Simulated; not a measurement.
## NaNiO2: which magnetic order is lowest

Aim: find out whether NaNiO2 carries moments, and which collinear order costs least.

Calculated with an electronic-structure code; PBE with U = 6 eV on Ni d; plane-wave spin-polarised DFT, collinear, PAW, self-consistent single point; PAW set soft_1.

Experimental background.

For NaNiO2, monoclinic Jahn-Teller distorted layered structure (30 g polycrystalline, solid-state synthesis in O2), “Ordering and Spin Waves in NaNiO2 : A Stacked Quantum Ferromagnet” (2004, arxiv:cond-mat/0409727) gives, by neutron diffraction: moment (ordered moment per Ni, approximate) about 1 μB [only stated as consistent with modelling of very weak magnetic Bragg peaks; no refined …].

### Step 1. The starting structure

Symmetry: C2/m, No. 12, monoclinic system. The conventional cell has a = 5.330 Å, b = 2.860 Å, c = 5.590 Å, α = 90.00°, β = 110.50°, γ = 90.00°. Nearest to Na lie 6 O at 2.29 to 2.34 Å. Nearest to Ni lie 6 O at 1.95 to 2.17 Å. O has 3 Ni at 1.95 to 2.17 Å and 3 Na at 2.29 to 2.34 Å nearest. Farther neighbours and most contacts between anions are not listed.

### Step 2. Order 1, typed as ferro +

The density is converged from the given moments; the state reached depends on that start.

All moments start parallel, the simplest order.

Input file input.yaml:

```yaml
crystal:
  lattice:
    - [2.665, -1.43, 0.0]
    - [2.665, 1.43, 0.0]
    - [-1.9576592612, 0.0, 5.2359975379]
  atoms:
    - { symbol: Na, position: [0.5, 0.5, 0.5] }
    - { symbol: Ni, position: [0.0, 0.0, 0.0], spin: 2.0 }
    - { symbol: O, position: [0.278, 0.278, 0.795] }
    - { symbol: O, position: [0.722, 0.722, 0.205] }
magnetization:
  spin_polarized: true
kpoints:
  mp_grid: { grid: [10, 10, 4] }
hamiltonian:
  xc: pbe
  hubbard:
    sites: [{ species: Ni, l: d, u_eff: 6.0 }]
    projectors: ortho-atomic
  pseudopotentials: { kind: paw, paw: { folder: soft_1 } }
scf:
  occupations: { method: fermi_dirac, width: 0.05 }
checkpoint:
  write: ground.run
  compress: false
  write_wavefunctions: false
  write_every: 100000
```

Command:

```console
dft run input.yaml --threads 4 --pin off --max-ram 8192MiB --backend cpu --events-out ev --progress --plain --runs-dir out
```

Numbers of over 12 decimals in the logs are rounded to 6 here.

Output:

```text
Engine: dft, aarch64-unknown-linux-gnu
Pseudopotentials: kind: paw
Pseudopotential: Na, paw, valence charge 9, recommended cutoff 420 eV (normal), soft_1/Na.paw
Pseudopotential: Ni, paw, valence charge 18, recommended cutoff 420 eV (normal), soft_1/Ni.paw
Pseudopotential: O, paw, valence charge 6, recommended cutoff 420 eV (normal), soft_1/O.paw
Functional definition: PBE
  parameter kappa = 0.804
  parameter beta = 0.066725
  exchange = pbe_x(kappa = kappa, mu = beta*pi^2/3)
  correlation = pbe_c(beta = beta)
Crystal: 4 atoms, lattice volume = 39.908 Å³
Basis set: ecut = 420 eV, 775 PW (Γ)
Bands: 25, of which v1, the nominal top of the filled ones, is band 20 counted from 1 (19 counted from 0)
Symmetry: 4 space group operations
Space group: C2/m (ITA 12), of the structure as read, at distance tolerance 3.4e-5 Å
Magnetic group: BNS 12.58 (UNI 65), of the structure as read, at distance tolerance 3.4e-5 Å
k-points: 117 of 400
Non-local potential: Na, projectors of the file, l = 0: 3, l = 1: 2, l = 2: 1
Non-local potential: Ni, projectors of the file, l = 0: 3, l = 1: 2, l = 2: 3, l = 3: 1
Non-local potential: O, projectors of the file, l = 0: 2, l = 1: 2, l = 2: 1
PAW form: soft (Blöchl's): semilocal exchange-correlation on the pseudo side does not see the compensation charge
PAW one-centre angular grid: Na, 110 points (default); XC on 64 Gauss nodes
PAW one-centre angular grid: Ni, 590 points (default); XC on 64 Gauss nodes
PAW one-centre angular grid: O, 110 points (default); XC on 64 Gauss nodes
Initial density: superposition of atomic densities (chi_scale 0.1, normalization cell, long waves kept (reshape's long-wave potential 0.09 eV rms))
Starting moments: Σ|m| = 2 μB on 1 of 4 sites
Initial wavefunctions: pseudopotential atomic-orbital guess
Functional: x = pbe(κ = 0.804, μ = 0.219515), c = pbe(β = 0.066725)
SCF iter   1: F=—  HF=-8460.405132 eV  |F-HF|=—  |Δ(HF+E_count)|=         —  Δρ=2.68e-1 (↑7.52e-2 ↓2.68e-1)  dr2=3.16e1  dr2_m=4.34e0  M=0.881 μB ∫|m|=0.895 μB  β_m=0.30  ethr=3.10e-3  ⟨swp⟩=5.1  Hψ=23047  notcnv=0
preconditioner: auto → Kerker (q_TF=auto, 2.718 Å⁻¹)  [metal: Δε(μ)=0.004 eV  Ē_g=17.996 eV  σ=0.050 eV  W_gap=0.02  n_scr=16 (ndim 8)  ℏωp=31.7 eV  f_vac=0.000  D(μ)=2.60/eV (n_scr^D=28)]
spin=Collinear: Kerker preconditioning applied to the charge; magnetization (m = ρ↑ − ρ↓) channel mixes plain (no charge-response kernel on spin).
SCF iter   2: F=—  HF=-8457.067028 eV  |F-HF|=—  |Δ(HF+E_count)|=    3.34e0  Δρ=6.24e-2 (↑6.24e-2 ↓4.86e-2)  dr2=1.97e0  dr2_m=2.03e-1  M=1.310 μB ∫|m|=1.393 μB  β_m=0.30  ethr=3.10e-3  ⟨swp⟩=3.5  Hψ=15319  notcnv=0  defer=22
SCF iter   3: F=—  HF=-8457.389528 eV  |F-HF|=—  |Δ(HF+E_count)|=   3.23e-1  Δρ=4.02e-2 (↑3.99e-2 ↓4.02e-2)  dr2=6.41e-1  dr2_m=3.10e-1  M=1.000 μB ∫|m|=1.233 μB  β_m=0.30  ethr=3.10e-3  ⟨swp⟩=2.8  Hψ=11682  notcnv=0  defer=118
SCF iter   4: F=—  HF=-8457.810587 eV  |F-HF|=—  |Δ(HF+E_count)|=   4.21e-1  Δρ=2.10e-2 (↑1.88e-2 ↓2.10e-2)  dr2=1.46e-1  dr2_m=1.16e-1  M=1.000 μB ∫|m|=1.291 μB  β_m=1.00  ethr=1.64e-3  ⟨swp⟩=2.8  Hψ=13889  notcnv=0  defer=142
SCF iter   5: F=—  HF=-8458.055458 eV  |F-HF|=—  |Δ(HF+E_count)|=   2.45e-1  Δρ=2.10e-2 (↑1.41e-2 ↓2.10e-2)  dr2=5.09e-1  dr2_m=8.02e-3  M=1.000 μB ∫|m|=1.360 μB  β_m=1.00  ethr=3.73e-4  ⟨swp⟩=2.7  Hψ=11930  notcnv=0  defer=142
SCF iter   6: F=—  HF=-8458.150858 eV  |F-HF|=—  |Δ(HF+E_count)|=   9.54e-2  Δρ=5.90e-3 (↑5.90e-3 ↓5.09e-3)  dr2=6.93e-2  dr2_m=6.03e-4  M=1.000 μB ∫|m|=1.378 μB  β_m=1.00  ethr=3.73e-4  ⟨swp⟩=2.9  Hψ=10200  notcnv=0  defer=151
SCF iter   7: F=—  HF=-8458.212560 eV  |F-HF|=—  |Δ(HF+E_count)|=   6.17e-2  Δρ=5.45e-3 (↑5.45e-3 ↓4.81e-3)  dr2=2.34e-2  dr2_m=1.11e-4  M=1.000 μB ∫|m|=1.386 μB  β_m=0.30  ethr=1.78e-4  ⟨swp⟩=2.5  Hψ=10540  notcnv=0  defer=160
Mixer restart at iter 7: flushing history
spin-set hold released at iteration 7 (site moments contracting): the magnetisation degrees of freedom join the quasi-Newton model from the next iteration; the mixer history was flushed
SCF iter   8: F=—  HF=-8458.253401 eV  |F-HF|=—  |Δ(HF+E_count)|=   4.08e-2  Δρ=2.93e-3 (↑2.42e-3 ↓2.93e-3)  dr2=1.09e-2  dr2_m=1.11e-3  M=1.000 μB ∫|m|=1.406 μB  β_m=0.63  ethr=6.00e-5  ⟨swp⟩=1.8  Hψ=6697  notcnv=0  defer=159
SCF iter   9: F=—  HF=-8458.300729 eV  |F-HF|=—  |Δ(HF+E_count)|=   4.73e-2  Δρ=4.49e-3 (↑4.49e-3 ↓2.44e-3)  dr2=8.51e-3  dr2_m=2.65e-3  M=1.000 μB ∫|m|=1.439 μB  β_m=0.81  ethr=2.79e-5  ⟨swp⟩=2.0  Hψ=11074  notcnv=0  defer=159
[...]
SCF iter  13: F=—  HF=-8458.313612 eV  |F-HF|=—  |Δ(HF+E_count)|=   1.25e-4  Δρ=3.49e-4 (↑8.25e-5 ↓3.49e-4)  dr2=3.63e-5  dr2_m=9.64e-6  M=1.000 μB ∫|m|=1.554 μB  β_m=0.99  ethr=4.22e-6  ⟨swp⟩=2.2  Hψ=7426  notcnv=0  defer=161
SCF iter  14: F=—  HF=-8458.313659 eV  |F-HF|=—  |Δ(HF+E_count)|=   4.74e-5  Δρ=4.89e-4 (↑2.25e-4 ↓4.89e-4)  dr2=1.43e-4  dr2_m=7.26e-6  M=1.000 μB ∫|m|=1.557 μB  β_m=0.99  ethr=9.31e-8  ⟨swp⟩=2.0  Hψ=10249  notcnv=0  defer=161
SCF iter  15: F=—  HF=-8458.313658 eV  |F-HF|=—  |Δ(HF+E_count)|=   1.56e-6  Δρ=5.33e-5 (↑4.29e-5 ↓5.33e-5)  dr2=6.15e-7  dr2_m=7.41e-7  M=1.000 μB ∫|m|=1.561 μB  β_m=0.99  ethr=9.31e-8  ⟨swp⟩=2.0  Hψ=9003  notcnv=0  defer=161
SCF iter  16: F=—  HF=-8458.313659 eV  |F-HF|=—  |Δ(HF+E_count)|=   1.64e-6  Δρ=3.20e-5 (↑3.20e-5 ↓1.90e-5)  dr2=6.61e-7  dr2_m=1.20e-7  M=1.000 μB ∫|m|=1.563 μB  β_m=1.00  ethr=1.58e-9  ⟨swp⟩=2.0  Hψ=9986  notcnv=0  defer=161
SCF iter  17: F=—  HF=-8458.313660 eV  |F-HF|=—  |Δ(HF+E_count)|=   2.77e-7  Δρ=1.23e-5 (↑1.13e-5 ↓1.23e-5)  dr2=2.78e-7  dr2_m=1.71e-8  M=1.000 μB ∫|m|=1.563 μB  β_m=1.00  ethr=1.58e-9  ⟨swp⟩=2.1  Hψ=7858  notcnv=0  defer=161
iter 18 met the thresholds in force, and the SCF goes on: an eigenvalue changes by 0.76 meV, over its tolerance of 0.50 meV (output.eigenvalues, Limitations)
SCF iter  18: F=-8458.313660 eV  HF=-8458.313660 eV  |F-HF|=8.75e-10  |Δ(HF+E_count)|=   5.83e-8  Δρ=5.22e-6 (↑4.62e-6 ↓5.22e-6)  dr2=2.57e-8  dr2_m=1.81e-9  M=1.000 μB ∫|m|=1.563 μB  β_m=1.00  ethr=2.56e-10  ⟨swp⟩=1.1  Hψ=16129  notcnv=0
SCF iter  19: F=-8458.313660 eV  HF=-8458.313660 eV  |F-HF|=3.32e-9  |Δ(HF+E_count)|=   3.67e-8  Δρ=3.76e-6 (↑1.62e-6 ↓3.76e-6)  dr2=5.92e-9  dr2_m=7.75e-10  M=1.000 μB ∫|m|=1.564 μB  ethr=6.60e-11  ⟨swp⟩=1.0  Hψ=15886  notcnv=0
SCF 1 converged in 19 iterations: F = -8458.313660 eV  dr2 = 5.92e-9
  greatest PAW one-centre occupation: 1.001 electrons in one spin orbital (limit 2), on the Ni atom at site 1 (counted from 0), in its partial waves of l = 1
Symmetry: 2 space group operations
k-points: 204 of 400
Initial density: read from a saved state, or passed on in memory by an earlier SCF of this step, an earlier step, the calling program or the single point that the run made first
Starting moments: Σ|m| = 2 μB on 1 of 4 sites; this step starts from the density that it was given
Initial wavefunctions: those read from a saved state, or passed on in memory by an earlier step or the calling program
iter 1 solved again at ethr=1.52e-11 eV; its pass at ethr=2.56e-6 eV (dr2=5.91e-9 eV) is discarded
SCF iter   1: F=—  HF=-8458.313660 eV  |F-HF|=—  |Δ(HF+E_count)|=         —  Δρ=3.76e-6 (↑1.62e-6 ↓3.76e-6)  dr2=5.91e-9  dr2_m=7.79e-10  M=1.000 μB ∫|m|=1.564 μB  ethr=1.52e-11  ⟨swp⟩=1.0  Hψ=52250  notcnv=0
preconditioner: auto → Kerker (q_TF=auto, 2.718 Å⁻¹)  [metal: Δε(μ)=0.078 eV  Ē_g=17.473 eV  σ=0.050 eV  W_gap=0.36  n_scr=16 (ndim 8)  ℏωp=31.7 eV  f_vac=0.059  D(μ)=0.42/eV (n_scr^D=2)]
spin=Collinear: Kerker preconditioning applied to the charge; magnetization (m = ρ↑ − ρ↓) channel mixes plain (no charge-response kernel on spin).
an SCF along what the orbitals of the run's state read of its open shells (or to have them read: on a GPU, or by another smearing), with 2 of the crystal's symmetry operations given up (204 k-points in place of 117), reached no lower state that the run goes on to. This is no proof of a minimum
SCF converged after 19 iterations
an eigenvalue changed by more than its tolerance at an iteration that met the thresholds in force, so the SCF went on 1 time: the last check found none over its tolerance
Magnetization: 1.0000 μB (20.0000 up, 19.0000 down)
Absolute magnetization: 1.5690 μB (∫|ρ↑−ρ↓|, with the PAW one-centre terms)
Spin contamination: 0.1826 ħ² per cell (⟨S²⟩ above its minimum at these occupations)
Per-site moments (μB) at R_I (Å): [(0.000778059, 0.945011), (1.181454, 0.805007), (-0.106829, 0.805007), (-0.106829, 0.805007)]
Free energy (F): -8458.313660 eV
Harris-Foulkes:  -8458.313660 eV  (|F-HF|=3.32e-9)
Internal energy: -8458.309759 eV  (E = F + TS)
E sigma→0 (E₀):  -8458.311709 eV
Entropy (-TS):   -0.003901 eV (-0.975 meV/atom)
Fermi energy:    8.817772 eV
--- Per-component energies (eV) ---
  E_band       = -615.451042
  E_kinetic    = 782.291271
  E_local      = -5647.377063  (includes V_loc(G=0)·N_el)
  E_nonlocal   = 267.124320
  E_hartree    = 2575.168375
  E_xc         = -292.296899
  E_vxc        = -374.846841  (∫ρ·V_xc dr)
  E_hubbard    = 1.796352  (on-site DFT+U / exact-exchange correction)
  E_vhub       = -21.313272  (the Hubbard potential's part of the band-sum identity)
  E_paw        = -2269.197445  (= ΣΔE_a)
  E_vpaw       = -771.664701  (= ΣTr[D̂ρ^β])
  E_aug_tail   = 0.002439  (compensation charges beyond the density's cutoff)
  E_ewald      = -3875.821109
  E_smearing   = -0.003901  (= −TS)
  E_closure    = 0.000000  (closes the sum)
  Σ components = -8458.313660   (vs F -8458.313660, Δ=0.00e0)
Occupation matrices written to <dir>
```

Run time: 8.8 s. Hardware: 4 threads of Arm Neoverse V2, shared host; peak memory 0.89 GiB.

The column dr2 measures how far the density is from self-consistency, as an energy; F and HF (Harris–Foulkes) agree once it is small.

Site moment by atom:

| atom | site moment (μB) |
| --- | --- |
| Na1 | 0.00 |
| Ni2 | 1.18 |
| O3 | -0.11 |
| O4 | -0.11 |

The run ends ferromagnetic, with moments up to 1.18 μB.

### Step 3. Start 2: antiferro q=(1/2,1/2,0) +−

Wavevectors q are in fractions of the reciprocal vectors of the first cell as typed.

Opposed moments come next; the k mesh has the same density, so that energies compare.

To compare like with like, the orbital state of the lowest run so far is carried over.

This order needs a doubled cell of 8 atoms.

Input file input.yaml:

```yaml
crystal:
  lattice:
    - [5.33, -2.86, 0.0]
    - [5.33, 0.0, 0.0]
    - [-1.9576592612, 0.0, 5.2359975379]
  atoms:
    - { symbol: Na, position: [0.0, 0.5, 0.5] }
    - { symbol: Na, position: [0.5, 0.5, 0.5] }
    - { symbol: Ni, position: [0.0, 0.0, 0.0], spin: 2.0 }
    - { symbol: Ni, position: [0.5, 0.0, 0.0], spin: -2.0 }
    - { symbol: O, position: [0.0, 0.278, 0.795] }
    - { symbol: O, position: [0.5, 0.278, 0.795] }
    - { symbol: O, position: [0.0, 0.722, 0.205] }
    - { symbol: O, position: [0.5, 0.722, 0.205] }
magnetization:
  spin_polarized: true
kpoints:
  mp_grid: { grid: [5, 10, 4] }
hamiltonian:
  xc: pbe
  hubbard:
    occupation_matrices:
      a1_more:
        matrix:
          - [0.9976, -0.0011, 0.0, -0.0003, 0.0]
          - [-0.0011, 0.9925, 0.0, -0.0036, 0.0]
          - [0.0, 0.0, 0.8338, 0.0, 0.1073]
          - [-0.0003, -0.0036, 0.0, 0.9948, 0.0]
          - [0.0, 0.0, 0.1073, 0.0, 0.9276]
      a1_less:
        matrix:
          - [0.9953, 0.0322, 0.0, 0.0258, 0.0]
          - [0.0322, 0.5182, 0.0, -0.3825, 0.0]
          - [0.0, 0.0, 0.5704, 0.0, 0.3058]
          - [0.0258, -0.3825, 0.0, 0.6928, 0.0]
          - [0.0, 0.0, 0.3058, 0.0, 0.7786]
    sites:
      - { site: 2, l: d, u_eff: 6.0, starting_ns: [{ spin: up, occupation_matrix: a1_more }, { spin: down, occupation_matrix: a1_less }] }
      - { site: 3, l: d, u_eff: 6.0, starting_ns: [{ spin: up, occupation_matrix: a1_less }, { spin: down, occupation_matrix: a1_more }] }
    projectors: ortho-atomic
  pseudopotentials: { kind: paw, paw: { folder: soft_1 } }
scf:
  occupations: { method: fermi_dirac, width: 0.05 }
  lower_state_search: "off"
checkpoint:
  write: ground.run
  compress: false
  write_wavefunctions: false
  write_every: 100000
```

Output:

```text
basis.fft_grid_basis auto: the FFT boxes are laid along the combinations [[1, -1, 0], [0, 1, 0], [0, 0, 1]] of the cell's own vectors, 2.860, 5.330 and 5.590 Å long. The dense box has 20×36×40 points. Along the cell's own vectors, as sized, it would have 45×36×40, 2.25 times as many. basis.fft_grid_basis: typed keeps the cell's own vectors: state it where this run's energies or levels are differenced outside the engine with another run's, or held beside a run that keeps those vectors.
[...]
Crystal: 8 atoms, lattice volume = 79.816 Å³
Basis set: ecut = 420 eV, 1567 PW (Γ), FFT grids on a1−a2, a2, a3
Bands: 50, of which v1, the nominal top of the filled ones, is band 39 counted from 1 (38 counted from 0)
Symmetry: 4 space group operations
[...]
k-points: 66 of 200
[...]
Starting moments: Σ|m| = 4 μB on 2 of 8 sites
Starting magnetic order: antiferromagnet; a translation exchanges its spin sublattices: spin-degenerate at every k-point
[...]
SCF iter   1: F=—  HF=-16921.206201 eV  |F-HF|=—  |Δ(HF+E_count)|=         —  Δρ=1.52e-1 (↑1.52e-1 ↓1.52e-1)  dr2=3.80e1  dr2_m=4.66e0  M=0.000 μB ∫|m|=2.065 μB  β_m=0.30  ethr=3.10e-3  ⟨swp⟩=5.9  Hψ=11525  notcnv=0  defer=17
[...]
SCF iter   2: F=—  HF=-16916.759535 eV  |F-HF|=—  |Δ(HF+E_count)|=    4.45e0  Δρ=5.91e-2 (↑5.91e-2 ↓5.91e-2)  dr2=3.81e0  dr2_m=8.97e-1  M=0.000 μB ∫|m|=3.167 μB  β_m=0.30  ethr=3.10e-3  ⟨swp⟩=3.2  Hψ=7497  notcnv=0  defer=166
[...]
spin=Collinear: Resta preconditioning applied to the charge; magnetization (m = ρ↑ − ρ↓) channel mixes plain (no charge-response kernel on spin).
SCF iter   3: F=—  HF=-16916.456764 eV  |F-HF|=—  |Δ(HF+E_count)|=   3.03e-1  Δρ=3.54e-2 (↑3.54e-2 ↓3.54e-2)  dr2=1.19e0  dr2_m=4.33e-1  M=0.000 μB ∫|m|=3.185 μB  β_m=0.30  ethr=3.10e-3  ⟨swp⟩=3.0  Hψ=5688  notcnv=0  defer=238
[...]
SCF iter  19: F=-16916.625759 eV  HF=-16916.625759 eV  |F-HF|=7.29e-9  |Δ(HF+E_count)|=   2.45e-7  Δρ=2.42e-6 (↑2.42e-6 ↓2.42e-6)  dr2=8.60e-9  dr2_m=6.90e-10  M=0.000 μB ∫|m|=3.419 μB  ethr=1.28e-10  ⟨swp⟩=3.0  Hψ=6451  notcnv=0
SCF 1 converged in 19 iterations: F = -16916.625759 eV  dr2 = 8.60e-9
[...]
SCF converged after 19 iterations
Magnetization: 0.0000 μB (39.0000 up, 39.0000 down)
Absolute magnetization: 3.4135 μB (∫|ρ↑−ρ↓|, with the PAW one-centre terms)
[...]
Per-site moments (μB) at R_I (Å): [(0.000148586, 0.945011), (-0.000148586, 0.945011), (1.175298, 0.805007), (-1.175298, 0.805007), (0.203282, 0.805007), (-0.203282, 0.805007), (0.203282, 0.805007), (-0.203282, 0.805007)]
Free energy (F): -16916.625759 eV
[...]
Internal energy: -16916.622736 eV  (E = F + TS)
E sigma→0 (E₀):  -16916.624248 eV
Entropy (-TS):   -0.003024 eV (-0.378 meV/atom)
Fermi energy:    8.753534 eV
[...]
--- Specified on-site occupations, and those of the state reported ---
  electrons in the specified blocks: 16.6032 specified, 16.6047 found
  site 3 (l=d) ↓: largest change of an orbital's occupation 0.0159; electrons 4.7463 specified, 4.7426 found; spectral distance 0.0115
  site 2 (l=d) ↑: largest change of an orbital's occupation 0.0159; electrons 4.7463 specified, 4.7426 found; spectral distance 0.0115
[...]
Occupation matrices written to <dir>
```

It took 6.7 s on 4 threads; peak memory 0.64 GiB.

Site moment by atom:

```
atom  site moment (μB)
 Na1              0.00
 Na2              0.00
 Ni3              1.18
 Ni4             -1.18
  O5              0.20
  O6             -0.20
  O7              0.20
  O8             -0.20
```

The run ends antiferromagnetic, with moments up to 1.18 μB, 0.195 meV an atom above the first run in free energy.

### Step 4. Start 3: antiferro q=(0,0,1/2) +−

A self-consistent run from these starting moments shows which magnetic state they lead to.

To compare like with like, the orbital state of the lowest run so far is carried over.

This order needs a doubled cell of 8 atoms.

This run holds the same structure in another cell (a 6.049 → 3.024 Å, b 5.330 → 3.024 Å, c 5.590 → 11.180 Å, α 110.5 → 108.0°, γ 28.2 → 56.4°).

input.yaml, the sections that differ from step 3:

```yaml
crystal:
  lattice:
    - [2.665, -1.43, 0.0]
    - [2.665, 1.43, 0.0]
    - [-3.9153185224, 0.0, 10.4719950758]
  atoms:
    - { symbol: Na, position: [0.5, 0.5, 0.25] }
    - { symbol: Na, position: [0.5, 0.5, 0.75] }
    - { symbol: Ni, position: [0.0, 0.0, 0.0], spin: 2.0 }
    - { symbol: Ni, position: [0.0, 0.0, 0.5], spin: -2.0 }
    - { symbol: O, position: [0.278, 0.278, 0.3975] }
    - { symbol: O, position: [0.278, 0.278, 0.8975] }
    - { symbol: O, position: [0.722, 0.722, 0.1025] }
    - { symbol: O, position: [0.722, 0.722, 0.6025] }
kpoints:
  mp_grid: { grid: [10, 10, 2] }
# magnetization, hamiltonian, scf, checkpoint: as in step 3
```

Output:

```text
[...]
Crystal: 8 atoms, lattice volume = 79.816 Å³
Basis set: ecut = 420 eV, 1543 PW (Γ)
Bands: 50, of which v1, the nominal top of the filled ones, is band 39 counted from 1 (38 counted from 0)
Symmetry: 4 space group operations
[...]
k-points: 62 of 200
[...]
Starting moments: Σ|m| = 4 μB on 2 of 8 sites
[...]
Free energy (F): -16916.621333 eV
[...]
Internal energy: -16916.614558 eV  (E = F + TS)
E sigma→0 (E₀):  -16916.617946 eV
Entropy (-TS):   -0.006775 eV (-0.847 meV/atom)
Fermi energy:    8.846505 eV
[...]
--- Specified on-site occupations, and those of the state reported ---
  electrons in the specified blocks: 16.6032 specified, 16.6048 found
[...]
Occupation matrices written to <dir>
[key lines of the parts left out:]
SCF converged after 18 iterations
Magnetization: -0.0000 μB (39.0000 up, 39.0000 down)
```

Elapsed: 12 s, on 4 threads; peak memory 0.67 GiB.

Site moment by atom:

```
atom  site moment (μB)
 Na1              0.00
 Na2              0.00
 Ni3              1.17
 Ni4             -1.17
  O5              0.10
  O6             -0.10
  O7             -0.10
  O8              0.10
```

The run ends antiferromagnetic, with moments up to 1.17 μB, 0.748 meV an atom above the first run in free energy.

(Continued in part 2 of 2.)

[Logs and program files are shortened in this print: banners, set-up blocks, solver, clock and traceback lines can be left out without a mark of their own.]

[Logs are printed without paths, hosts, clocks, repeated set-up lines and the standing remarks that a program may print on its own settings, such as how far it seeks lower states.]

[Hosts, paths, dates, database ids (printed as entryN), source tags and the programs' standing remarks are cut or masked in the printed files.]

[Where a cell is said to come from a database of computed structures, the database is the Materials Project.]
